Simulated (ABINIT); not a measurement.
A series of runs on AlN (F-43m).

The structure is cubic, space group F-43m (No. 216). The conventional cell has a = 4.368 Å, b = 4.368 Å, c = 4.368 Å, α = 90.00°, β = 90.00°, γ = 90.00°. Nearest to Al lie 4 N at 1.89 Å. N has 4 Al at 1.89 Å nearest. Farther neighbours and most contacts between anions are not listed.

```cif
data_structure
_symmetry_space_group_name_H-M 'P 1'
_symmetry_Int_Tables_number 1
_cell_length_a 3.0886
_cell_length_b 3.0886
_cell_length_c 3.0886
_cell_angle_alpha 60.000
_cell_angle_beta 60.000
_cell_angle_gamma 60.000
_cell_volume 20.83
loop_
_atom_site_label
_atom_site_type_symbol
_atom_site_fract_x
_atom_site_fract_y
_atom_site_fract_z
_atom_site_occupancy
Al1 Al 0.00000 0.00000 0.00000 1
N2 N 0.75000 0.75000 0.75000 1
```

The cell and positions are those that the Materials Project relaxed with its own functionals (PBE, PBE+U or r2SCAN), kept fixed. This is not the form that AlN usually takes at ambient conditions.

G0W0 on PBE (6×6×6 mesh, Godby-Needs plasmon pole), bands and screening cutoff raised together. Program: ABINIT 10.8.3.

```csv
run,1000 / bands,G0W0 gap (eV)
"532 bands, screening to 598.7 eV",1.88,4.689
"368 bands, screening to 466.9 eV",2.717,4.671
"249 bands, screening to 359.2 eV",4.016,4.640
"163 bands, screening to 269.4 eV",6.135,4.581
"70 bands, screening to 149.7 eV",14.29,4.394
```

Fit the values against 1000 / bands by a straight line and predict the withheld run, 108 bands, screening to 203.5 eV (1000 / bands = 9.259). How good is the prediction?

Least squares: the means are x = 5.807 and y = 4.595 eV; Σ(x − x̄)(y − ȳ) = -2.393 and Σ(x − x̄)² = 100.2, so the slope is -0.02389.

G0W0: 4.734 −0.0239 x eV, with an r.m.s. residual of 0.003 eV. It predicts 4.513 eV; the run gave 4.519 eV, a miss of +0.006 eV, 2 % of the range of the series. The prediction is good.

The intercept estimates the gap at the basis limit on this mesh.

Limits: not at the basis limit.

Measured cost of this study's runs, whether or not they are used above (ABINIT, PBE, AlN, 2 atoms, cutoff 36 Ha), all on 8 MPI ranks of Arm Neoverse V2, shared host:

| run | k-mesh | bands | screening cutoff | frequencies | wall time |
| --- | --- | --- | --- | --- | --- |
| SCF | 8×8×8 | – | – | – | 2.7 s |
| states at fixed density | 6×6×6 | 540 | – | – | 7.7 s |
| screening | 6×6×6 | 70 | 5.5 Ha | plasmon pole | 11 s |
| G0W0 self-energy | 6×6×6 | 70 | 5.5 Ha | plasmon pole | 3 s |
| screening | 6×6×6 | 108 | 7.5 Ha | plasmon pole | 19 s |
| G0W0 self-energy | 6×6×6 | 108 | 7.5 Ha | plasmon pole | 6.3 s |
| screening | 6×6×6 | 163 | 9.9 Ha | plasmon pole | 32 s |
| G0W0 self-energy | 6×6×6 | 163 | 9.9 Ha | plasmon pole | 12 s |
| screening | 6×6×6 | 249 | 13.2 Ha | plasmon pole | 69 s |
| G0W0 self-energy | 6×6×6 | 249 | 13.2 Ha | plasmon pole | 50 s |
| screening | 6×6×6 | 368 | 17.2 Ha | plasmon pole | 4.2 min |
| G0W0 self-energy | 6×6×6 | 368 | 17.2 Ha | plasmon pole | 3 min |
| screening | 6×6×6 | 532 | 22 Ha | plasmon pole | 8.1 min |
| G0W0 self-energy | 6×6×6 | 532 | 22 Ha | plasmon pole | 7.5 min |

Each time is that of one step. Some steps read the files of earlier runs, which need not all be listed here.

[Paths, hosts, dates, memory and timing lines, banners, echoed tables and standing remarks are left out of the program output.]

[Logs are printed without paths, hosts, clocks, repeated set-up lines and the standing remarks that a program may print on its own settings, such as how far it seeks lower states.]

[Runs of the session that timed out or met a known fault of the program may be left out.]

[Hosts, paths, dates, database ids (printed as entryN), source tags and the programs' standing remarks are cut or masked in the printed files.]

[G0W0 gaps are taken among the corrected bands and points alone; a level outside them can change the order at an edge.]

[Where the unnamed code stands beside ABINIT at settings called matched, ABINIT's density can come from a denser mesh and the files from another edition; pairs whose starting gaps differed by over 0.03 eV were left out, so agreement reads better than it is.]
